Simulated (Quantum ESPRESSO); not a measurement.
## Bands by layer and vacuum level of the (110) face of CsCl-type AlCo (8-atom slab)

How far below the vacuum do the levels of the (110) face of CsCl-type AlCo (8-atom slab) lie, and where along the normal do they sit?

Program: Quantum ESPRESSO 7.5. Level of theory: DFT, PBEsol, plane waves, ultrasoft GBRV pseudopotentials, scalar-relativistic. Results are calculated unless marked as measured.

## 1. Starting point

The cell holds 8 atoms: 4 Al and 4 Co. Cell: a = 2.819 Å, b = 3.987 Å, c = 21.981 Å, α = 90.0°, β = 90.0°, γ = 90.0°. It derives from AlCo. How the cell was made: stoichiometric; both faces alike; atoms in the cell: 8. Regions: L1, 2 atoms (1 Al and 1 Co); L2, 2 atoms (1 Al and 1 Co); L3, 2 atoms (1 Al and 1 Co); rest, 2 atoms (1 Al and 1 Co). Vacuum lies along c.

As a file:

```cif
data_structure
_symmetry_space_group_name_H-M 'P 1'
_symmetry_Int_Tables_number 1
_cell_length_a 2.8194
_cell_length_b 3.9872
_cell_length_c 21.9809
_cell_angle_alpha 90.000
_cell_angle_beta 90.000
_cell_angle_gamma 90.000
_cell_volume 247.10
loop_
_atom_site_label
_atom_site_type_symbol
_atom_site_fract_x
_atom_site_fract_y
_atom_site_fract_z
_atom_site_occupancy
Al1 Al 0.00000 0.00000 0.63605 1
Co2 Co 0.50000 0.50000 0.63605 1
Al3 Al 0.00000 0.50000 0.54535 1
Co4 Co 0.50000 0.00000 0.54535 1
Al5 Al 0.00000 0.00000 0.45465 1
Co6 Co 0.50000 0.50000 0.45465 1
Al7 Al 0.00000 0.50000 0.36395 1
Co8 Co 0.50000 0.00000 0.36395 1
```

## 2. Relaxing the atoms

Levels and vacuum steps follow bond lengths, so the atoms are relaxed first. 4 atoms are held to stand for the bulk.

relax.in reads:

```
&control
  calculation = 'relax'
  prefix = 'pes'
  outdir = './tmp'
  pseudo_dir = './pp'
  tprnfor = .true.
  nstep = 45
  forc_conv_thr = 0.00117
/
&system
  ibrav = 0
  nat = 8
  ntyp = 2
  ecutwfc = 40.0
  ecutrho = 200.0
  occupations = 'smearing'
  nbnd = 50
  smearing = 'fd'
  degauss = 0.00367
  nspin = 2
  starting_magnetization(2) = 0.118
/
&electrons
  conv_thr = 4.8e-08
  mixing_beta = 0.3
  electron_maxstep = 120
  mixing_mode = 'local-TF'
/
&ions
/
ATOMIC_SPECIES
Al 26.9815 al_pbesol_v1.uspp.F.UPF
Co 58.9332 co_pbesol_v1.2.uspp.F.UPF
CELL_PARAMETERS angstrom
 2.819403210 0.000000000 0.000000000
 0.000000000 3.987238257 0.000000000
 0.000000000 0.000000000 21.980857386
ATOMIC_POSITIONS crystal
Al 1.000000000 0.000000000 0.636046954
Co 0.500000000 0.500000000 0.636046954
Al 1.000000000 0.500000000 0.545348985 0 0 0
Co 0.500000000 0.000000000 0.545348985 0 0 0
Al 1.000000000 0.000000000 0.454651015 0 0 0
Co 0.500000000 0.500000000 0.454651015 0 0 0
Al 1.000000000 0.500000000 0.363953046
Co 0.500000000 0.000000000 0.363953046
K_POINTS automatic
10 8 1 0 0 0
```

Run with:

```
> OMP_NUM_THREADS=1 mpirun -n 4 pw.x -nk 4 -in relax.in > relax.out
```

Output:

```text
Program PWSCF v.7.5 starts

     This program is part of the open-source Quantum ESPRESSO suite
     for quantum simulation of materials; please cite
         "P. Giannozzi et al., J. Phys.:Condens. Matter 21 395502 (2009);
         "P. Giannozzi et al., J. Phys.:Condens. Matter 29 465901 (2017);
         "P. Giannozzi et al., J. Chem. Phys. 152 154105 (2020);
          URL
     in publications or presentations arising from this work. More details at

     Parallel version (MPI & OpenMP), running on       4 processor cores
     Number of MPI processes:                 4
     Threads/MPI process:                     1

     MPI processes distributed on     1 nodes
     66143 MiB available memory on the printing compute node when the environment starts

     Current dimensions of program PWSCF are:
     Max number of different atomic species (ntypx) = 10
     Max number of k-points (npk) =  40000
     Max angular momentum in pseudopotentials (lmaxx) =  4
     Message from routine setup:
     using ibrav=0 with symmetry is DISCOURAGED, use correct ibrav instead

     K-points division:     npool     =       4
     Subspace diagonalization in iterative solution of the eigenvalue problem:
     a serial algorithm will be used

     G-vector sticks info
     --------------------
     sticks:   dense  smooth     PW     G-vecs:    dense   smooth      PW
     Sum         627     515    155                79421    57161    9791

     Using Slab Decomposition

     bravais-lattice index     =            0
     lattice parameter (alat)  =       5.3279  a.u.
     unit-cell volume          =    1667.5183 (a.u.)^3
     number of atoms/cell      =            8
     number of atomic types    =            2
     number of electrons       =        80.00
     number of Kohn-Sham states=           50
     kinetic-energy cutoff     =      40.0000  Ry
     charge density cutoff     =     200.0000  Ry
     scf convergence threshold =      4.8E-08
     mixing beta               =       0.3000
     number of iterations used =            8  local-TF  mixing
     energy convergence thresh.=      1.0E-04
     force convergence thresh. =      1.2E-03
     Exchange-correlation= SLA  PW   PSX  PSC
                           (   1   4  10   8   0   0   0)
     nstep                     =           45

     celldm(1)=   5.327900  celldm(2)=   0.000000  celldm(3)=   0.000000
     celldm(4)=   0.000000  celldm(5)=   0.000000  celldm(6)=   0.000000

     crystal axes: (cart. coord. in units of alat)
               a(1) = (   1.000000   0.000000   0.000000 )
               a(2) = (   0.000000   1.414214   0.000000 )
               a(3) = (   0.000000   0.000000   7.796280 )

     reciprocal axes: (cart. coord. in units 2 pi/alat)
               b(1) = (  1.000000  0.000000  0.000000 )
               b(2) = (  0.000000  0.707107  0.000000 )
               b(3) = (  0.000000  0.000000  0.128266 )

     PseudoPot. # 1 for Al read from file:
     ./pp/al_pbesol_v1.uspp.F.UPF
     Pseudo is Ultrasoft + core correction, Zval =  3.0
     Generated by new atomic code, or converted to UPF format
     Using radial grid of  893 points,  3 beta functions with:
                l(1) =   0
                l(2) =   1
                l(3) =   2
     Q(r) pseudized with  8 coefficients,  rinner =    0.900   0.900   0.900
                                                       0.900   0.900

     PseudoPot. # 2 for Co read from file:
     ./pp/co_pbesol_v1.2.uspp.F.UPF
     Pseudo is Ultrasoft + core correction, Zval = 17.0
     Generated by new atomic code, or converted to UPF format
     Using radial grid of  863 points,  6 beta functions with:
                l(1) =   0
                l(2) =   0
                l(3) =   1
                l(4) =   1
                l(5) =   2
                l(6) =   2
     Q(r) pseudized with  8 coefficients,  rinner =    1.200   1.200   1.200
                                                       1.200   1.200

     atomic species   valence    mass     pseudopotential
     Al                3.00    26.98150     Al( 1.00)
     Co               17.00    58.93320     Co( 1.00)

     Starting magnetic structure
     atomic species   magnetization
     Al              0.000
     Co              0.118

      8 Sym. Ops., with inversion, found ( 4 have fractional translation)

   Cartesian axes

     site n.     atom                  positions (alat units)
         1        Al     tau(   1) = (   1.0000000   0.0000000   4.9588003  )
         2        Co     tau(   2) = (   0.5000000   0.7071068   4.9588003  )
         3        Al     tau(   3) = (   1.0000000   0.7071068   4.2516935  )
         4        Co     tau(   4) = (   0.5000000   0.0000000   4.2516935  )
         5        Al     tau(   5) = (   1.0000000   0.0000000   3.5445867  )
         6        Co     tau(   6) = (   0.5000000   0.7071068   3.5445867  )
         7        Al     tau(   7) = (   1.0000000   0.7071068   2.8374799  )
         8        Co     tau(   8) = (   0.5000000   0.0000000   2.8374799  )

     number of k points=    30  Fermi-Dirac smearing, width (Ry)=  0.0037
                       cart. coord. in units 2pi/alat
        k(    1) = (   0.0000000   0.0000000   0.0000000), wk =   0.0125000
        k(    2) = (   0.0000000   0.0883883   0.0000000), wk =   0.0250000
        k(    3) = (   0.0000000   0.1767767   0.0000000), wk =   0.0250000
        k(    4) = (   0.0000000   0.2651650   0.0000000), wk =   0.0250000
        k(    5) = (   0.0000000  -0.3535534   0.0000000), wk =   0.0125000
        k(    6) = (   0.1000000   0.0000000   0.0000000), wk =   0.0250000
        k(    7) = (   0.1000000   0.0883883   0.0000000), wk =   0.0500000
        k(    8) = (   0.1000000   0.1767767   0.0000000), wk =   0.0500000
        k(    9) = (   0.1000000   0.2651650   0.0000000), wk =   0.0500000
        k(   10) = (   0.1000000  -0.3535534   0.0000000), wk =   0.0250000
        k(   11) = (   0.2000000   0.0000000   0.0000000), wk =   0.0250000
        k(   12) = (   0.2000000   0.0883883   0.0000000), wk =   0.0500000
        k(   13) = (   0.2000000   0.1767767   0.0000000), wk =   0.0500000
        k(   14) = (   0.2000000   0.2651650   0.0000000), wk =   0.0500000
        k(   15) = (   0.2000000  -0.3535534   0.0000000), wk =   0.0250000
        k(   16) = (   0.3000000   0.0000000   0.0000000), wk =   0.0250000
[...]
k(   23) = (   0.4000000   0.1767767   0.0000000), wk =   0.0500000
        k(   24) = (   0.4000000   0.2651650   0.0000000), wk =   0.0500000
[...]
k = 0.4000 0.0000 0.0000 (  7116 PWs)   bands (ev):

[...]
k = 0.4000 0.0884 0.0000 (  7103 PWs)   bands (ev):

[...]
k = 0.4000 0.1768 0.0000 (  7106 PWs)   bands (ev):

[...]
6.9414   7.2424

          k = 0.4000 0.2652 0.0000 (  7093 PWs)   bands (ev):

[...]
6.6935   6.9440

          k = 0.4000-0.3536 0.0000 (  7100 PWs)   bands (ev):

[...]
6.6942   6.6942

          k =-0.5000 0.0000 0.0000 (  7134 PWs)   bands (ev):

[...]
7.5591   8.2998

          k =-0.5000 0.0884 0.0000 (  7098 PWs)   bands (ev):

[...]
6.6570   7.8250

          k =-0.5000 0.1768 0.0000 (  7080 PWs)   bands (ev):

[...]
6.6777   7.0507

          k =-0.5000 0.2652 0.0000 (  7098 PWs)   bands (ev):

[...]
1.1536   1.2430   1.3710   1.4373   1.7085   1.7556   1.9033   2.2570
     2.4603   2.5643   2.7458   2.8452   5.1643   5.3164   5.3557   5.9456
     6.1436   7.0468

          k =-0.5000-0.3536 0.0000 (  7144 PWs)   bands (ev):

   -91.9786 -91.9786 -91.7293 -91.7293 -55.4746 -55.4746 -55.4528 -55.4528
   -55.4212 -55.4212 -55.3351 -55.3351 -55.1503 -55.1503 -55.1057 -55.1057
    -3.0018  -3.0018  -2.2948  -2.2948  -1.7485  -1.7485  -0.5782  -0.5782
    -0.2947  -0.2947   0.2607   0.2607   0.7098   0.7098   0.8940   0.8940
     1.3055   1.3055   1.3823   1.3823   1.3921   1.3921   1.9115   1.9115
     2.3819   2.3819   2.7590   2.7590   5.1451   5.1451   5.3409   5.3409
     6.9725   7.1353

     the Fermi energy is     2.1618 ev

!    total energy              =   -1219.84596943 Ry
     estimated scf accuracy    <          2.0E-10 Ry
     smearing contrib. (-TS)   =      -0.00344203 Ry
     internal energy E=F+TS    =   -1219.84252740 Ry

     The total energy is F=E-TS. E is the sum of the following terms:
     one-electron contribution =   -6719.24069838 Ry
     hartree contribution      =    3368.07062938 Ry
     xc contribution           =    -146.77360240 Ry
     ewald contribution        =    2278.10114400 Ry

     total magnetization       =     0.00 Bohr mag/cell
     absolute magnetization    =     0.00 Bohr mag/cell

     convergence has been achieved in  10 iterations

[...]
Forces acting on atoms (cartesian axes, Ry/au):

     atom    1 type  1   force =     0.00000000    0.00000000    0.00183507
     atom    2 type  2   force =     0.00000000    0.00000000    0.00289607
     atom    3 type  1   force =     0.00000000    0.00000000   -0.00509455
     atom    4 type  2   force =     0.00000000    0.00000000   -0.00330203
     atom    5 type  1   force =     0.00000000    0.00000000    0.00509455
     atom    6 type  2   force =     0.00000000    0.00000000    0.00330203
     atom    7 type  1   force =     0.00000000    0.00000000   -0.00183507
     atom    8 type  2   force =     0.00000000    0.00000000   -0.00289607

     Total force =     0.004849     Total SCF correction =     0.000010
     Energy error            =      3.6E-05 Ry
     Gradient error          =      2.9E-03 Ry/Bohr

     number of scf cycles    =   7
     number of bfgs steps    =   6

     energy             old  =   -1219.8459334665 Ry
     energy             new  =   -1219.8459694344 Ry

     CASE: energy            _new < energy            _old

     new trust radius        =       0.0076197089 bohr
     new conv_thr            =       0.0000000005 Ry

ATOMIC_POSITIONS (crystal)
Al               1.0000000000        0.0000000000        0.6407362460
Co               0.5000000000        0.5000000000        0.6320997901
Al               1.0000000000        0.5000000000        0.5453489850    0   0   0
Co               0.5000000000        0.0000000000        0.5453489850    0   0   0
Al               1.0000000000        0.0000000000        0.4546510150    0   0   0
Co               0.5000000000        0.5000000000        0.4546510150    0   0   0
Al               1.0000000000        0.5000000000        0.3592637540
Co               0.5000000000        0.0000000000        0.3679002099

     XML data file
     NEW-OLD atomic charge density approx. for the potential

     Check: negative core charge=   -0.000014

     negative rho (up, down):  1.115E-04 1.115E-04
     Generating pointlists ...

     total cpu time spent up to now is     1449.4 secs

     per-process dynamical memory:   169.4 Mb

     Self-consistent Calculation

     iteration #  1     ecut=    40.00 Ry     beta= 0.30
     Davidson diagonalization with overlap
     ethr =  1.00E-06,  avg # of iterations =  4.0

     negative rho (up, down):  1.188E-04 1.188E-04

     total cpu time spent up to now is     1462.7 secs

     total energy              =   -1219.84600713 Ry
     estimated scf accuracy    <       0.00062970 Ry

     total magnetization       =     0.00 Bohr mag/cell
     absolute magnetization    =     0.00 Bohr mag/cell

     iteration #  2     ecut=    40.00 Ry     beta= 0.30
     Davidson diagonalization with overlap
     ethr =  7.87E-07,  avg # of iterations =  1.4

     negative rho (up, down):  1.235E-04 1.235E-04

     total cpu time spent up to now is     1471.1 secs

     total energy              =   -1219.84601334 Ry
     estimated scf accuracy    <       0.00016857 Ry

     total magnetization       =     0.00 Bohr mag/cell
     absolute magnetization    =     0.00 Bohr mag/cell

     iteration #  3     ecut=    40.00 Ry     beta= 0.30
     Davidson diagonalization with overlap
     ethr =  2.11E-07,  avg # of iterations =  1.0

     negative rho (up, down):  1.437E-04 1.437E-04

     total cpu time spent up to now is     1479.5 secs

     total energy              =   -1219.84600755 Ry
     estimated scf accuracy    <       0.00017278 Ry

     total magnetization       =     0.00 Bohr mag/cell
     absolute magnetization    =     0.00 Bohr mag/cell

     iteration #  4     ecut=    40.00 Ry     beta= 0.30
     Davidson diagonalization with overlap
     ethr =  2.11E-07,  avg # of iterations =  1.0

     negative rho (up, down):  1.502E-04 1.502E-04

     total cpu time spent up to now is     1487.8 secs

     total energy              =   -1219.84601377 Ry
     estimated scf accuracy    <       0.00001166 Ry

     total magnetization       =     0.00 Bohr mag/cell
     absolute magnetization    =     0.00 Bohr mag/cell

     iteration #  5     ecut=    40.00 Ry     beta= 0.30
     Davidson diagonalization with overlap
     ethr =  1.46E-08,  avg # of iterations =  1.6

     negative rho (up, down):  1.534E-04 1.534E-04

     total cpu time spent up to now is     1496.8 secs

     total energy              =   -1219.84601420 Ry
     estimated scf accuracy    <       0.00000120 Ry

     total magnetization       =     0.00 Bohr mag/cell
     absolute magnetization    =     0.00 Bohr mag/cell

     iteration #  6     ecut=    40.00 Ry     beta= 0.30
     Davidson diagonalization with overlap
     ethr =  1.50E-09,  avg # of iterations =  2.0

     negative rho (up, down):  1.526E-04 1.526E-04

     total cpu time spent up to now is     1506.2 secs

     total energy              =   -1219.84601419 Ry
     estimated scf accuracy    <       0.00000058 Ry

     total magnetization       =     0.00 Bohr mag/cell
     absolute magnetization    =     0.00 Bohr mag/cell

     iteration #  7     ecut=    40.00 Ry     beta= 0.30
     Davidson diagonalization with overlap
     ethr =  7.20E-10,  avg # of iterations =  1.4

     negative rho (up, down):  1.378E-04 1.378E-04

     total cpu time spent up to now is     1514.9 secs

     total energy              =   -1219.84601410 Ry
     estimated scf accuracy    <       0.00000024 Ry

     total magnetization       =     0.00 Bohr mag/cell
     absolute magnetization    =     0.00 Bohr mag/cell

     iteration #  8     ecut=    40.00 Ry     beta= 0.30
     Davidson d
```

Wall time 28 min (4 MPI ranks of Arm Neoverse V1, shared host); 1.9 h of CPU time.

Step by step:

```tsv
step	energy less that of the first step (eV)	largest force (eV/Å)
1	0.0000	0.6709
2	-0.0339	0.5748
3	-0.0654	0.4716
4	-0.1003	0.3264
5	-0.1242	0.1224
6	-0.1254	0.1344
7	-0.1259	0.1310
8	-0.1265	0.1169
9	-0.1271	0.0846
```

The atoms that moved most (Å):

```tsv
atom	dx	dy	dz	length
Al7	0.000	0.000	-0.109	0.109
Al1	0.000	0.000	0.109	0.109
Co8	0.000	0.000	0.082	0.082
Co2	0.000	0.000	-0.082	0.082
```

This step gave:

- free energy: -16596.8511 eV
- Fermi energy: 2.163 eV

The relaxation ends 16 meV an atom lower, with a reported largest force of 0.085 eV/Å.

[end of part 1 of 4]

[Logs are printed without paths, hosts, clocks, repeated set-up lines and the standing remarks that a program may print on its own settings, such as how far it seeks lower states.]

[Hosts, paths, dates, database ids (printed as entryN), source tags and the programs' standing remarks are cut or masked in the printed files.]

[Maps of the electrostatic potential energy from the unnamed code leave out the sawtooth potential of an applied field or a dipole correction, so their vacuum need not be flat; work functions include it.]
